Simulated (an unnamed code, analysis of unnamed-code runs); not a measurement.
# H centre (neutral interstitial F) in BaF2: hyperfine coupling, PBE, part 2 of 2

How near does this set-up come to the measured hyperfine coupling? Subject: H centre (neutral interstitial F) in BaF2. Set-up: PBE, 24-site cell, PBE lattice, 420 eV, k: the single point 1/4 1/4 1/4 then 2x2x2 shifted 0.5 0.5 0.5, wide Gaussian smearing. The model is a cell of 24 host atoms with 1 F put in. The isotropic coupling follows from the spin density at the nucleus, the nuclear g-factor and the total spin.

unnamed code; PBE, 24-site cell, PBE lattice, 420 eV, k: the single point 1/4 1/4 1/4 then 2x2x2 shifted 0.5 0.5 0.5, wide Gaussian smearing.

So far: The structure; Relaxation, charge 0.

## (3) Contact spin densities

The relaxed structure is kept, and the final numbers are taken at the final level and k-points.

This step: plane-wave PAW DFT, PBE; single point of a defect supercell.

Input file point/input.yaml:

```yaml
crystal:
  lattice:
    - [0.0, 6.24599127, 6.24599127]
    - [6.24599127, 0.0, 6.24599127]
    - [6.24599127, 6.24599127, 0.0]
  atoms:
    - { symbol: Ba, position: [0.0026683, 0.0026683, 0.0026683] }
    - { symbol: F, position: [0.122354157, 0.122354157, 0.122354157] }
    - { symbol: F, position: [0.3829552, 0.3829552, 0.3829552] }
[... 1 atom line left out ...]
    - { symbol: F, position: [0.121819921, 0.121819921, 0.642461162] }
[... 2 atom lines left out ...]
    - { symbol: F, position: [0.121819921, 0.642461162, 0.121819921] }
[... 1 atom line left out ...]
    - { symbol: Ba, position: [0.008749092, 0.49689737, 0.49689737] }
    - { symbol: F, position: [0.124479229, 0.627923777, 0.627923777] }
[... 2 atom lines left out ...]
    - { symbol: F, position: [0.642461162, 0.121819921, 0.121819921] }
[... 1 atom line left out ...]
    - { symbol: Ba, position: [0.49689737, 0.008749092, 0.49689737] }
    - { symbol: F, position: [0.627923777, 0.124479229, 0.627923777] }
[... 1 atom line left out ...]
    - { symbol: Ba, position: [0.49689737, 0.49689737, 0.008749092] }
    - { symbol: F, position: [0.627923777, 0.627923777, 0.124479229] }
[... 1 atom line left out ...]
    - { symbol: Ba, position: [0.502923374, 0.502923374, 0.502923374] }
[... 2 atom lines left out ...]
    - { symbol: F, position: [0.252534691, 0.252534691, 0.252534691] }
basis:
  ecutwfc: 420
  xc_grid: 2
hamiltonian:
  xc: pbe
kpoints:
  mp_grid: { grid: [2, 2, 2], shift: [0.5, 0.5, 0.5] }
magnetization:
  spin_polarized: true
  initial_magnetization: 1
  spin_locking: { lock_magnetization: hard }
scf:
  occupations: { method: gaussian, width: 1.0 }
  max_iter: 60
output:
  forces: true
  efg: {}
  eigenvalues: true
checkpoint:
  read: "../relax.run"
```

Started as:

```console
> dft run input.yaml --threads 2 --pin off --max-ram 3768MiB --backend cpu --events-out ev --progress --plain --runs-dir out
```

Numbers of over 12 decimals in the logs are rounded to 6 here.

Output:

```text
[...]
Ba: output.efg is read without spin–orbit coupling, which moves field gradients at and beside such atoms by some per cent and up to a factor of two; PAW files take it under magnetization.noncollinear and magnetization.spin_orbit
[...]
Crystal: 25 atoms, lattice volume = 487.342 Å³
Basis set: ecut = 420 eV, 9505 PW (Γ), exchange–correlation on 120×120×120 points (8 copies of the dense FFT grid, shifted against one another)
Bands: 138, of which v1, the nominal top of the filled ones, is band 100 counted from 1 (99 counted from 0)
Symmetry: 6 space group operations
[...]
k-points: 2 of 8 (time reversal used)
[...]
Starting moments: Σ|m| = 1 μB on 25 of 25 sites; this step starts from the density that it was given
[...]
atom  10  Ba V_zz =    -2.922121   η = 0.3776   by run symmetry: allowed
[...]
atom  14  F  V_zz =    -0.523801   η = 0.0337   by run symmetry: allowed
[...]
atom  16  Ba V_zz =    -2.922121   η = 0.3776   by run symmetry: allowed
[...]
atom  19  Ba V_zz =    -2.922121   η = 0.3776   by run symmetry: allowed
[...]
atom  20  F  V_zz =    -0.241154   η = 0.1111   by run symmetry: allowed
[...]
atom  22  Ba V_zz =    -0.445377   η = 0.0000   by run symmetry: allowed
[...]
atom  25  F  V_zz =    -0.057217   η = 0.0000   by run symmetry: allowed
[...]
--- Band table (eV) ---
[...]
[... further k-points left out ...]
[key lines of the parts left out:]
SCF converged after 7 iterations
Magnetization: 1.0000 μB (100.0000 up, 99.0000 down)
Free energy (F): -61385.570207 eV
Fermi energy:    4.197382 (↑ 6.822204, ↓ 4.197382) eV
```

Wall time 25 s (2 threads of Arm Neoverse V2, shared host); peak memory 1 GiB.

The column dr2 measures how far the density is from self-consistency, as an energy; F and HF (Harris–Foulkes) agree once it is small.

The run converged, but on settings that a careful run would not use, so its numbers are not the defect's.

## (4) Outcome

This set-up is not sound: a smearing of 1.0 eV fills levels on both sides of the Fermi level in part. For the record: 19F on the interstitial side, contact part: computed 47.7 MHz, measured 742.7 MHz; 695.0 MHz (94 %) below the measurement. 19F on the lattice side, contact part: computed 8.3 MHz, measured 689.4 MHz; 681.1 MHz (99 %) below the measurement.

[Logs are printed without paths, hosts, clocks, repeated set-up lines and the standing remarks that a program may print on its own settings, such as how far it seeks lower states.]

[Hosts, paths, dates, database ids (printed as entryN), source tags and the programs' standing remarks are cut or masked in the printed files.]

[For some hosts the program warned that the k-mesh of the response run may be too coarse for force constants and the static dielectric constant; such warnings are not shown here.]
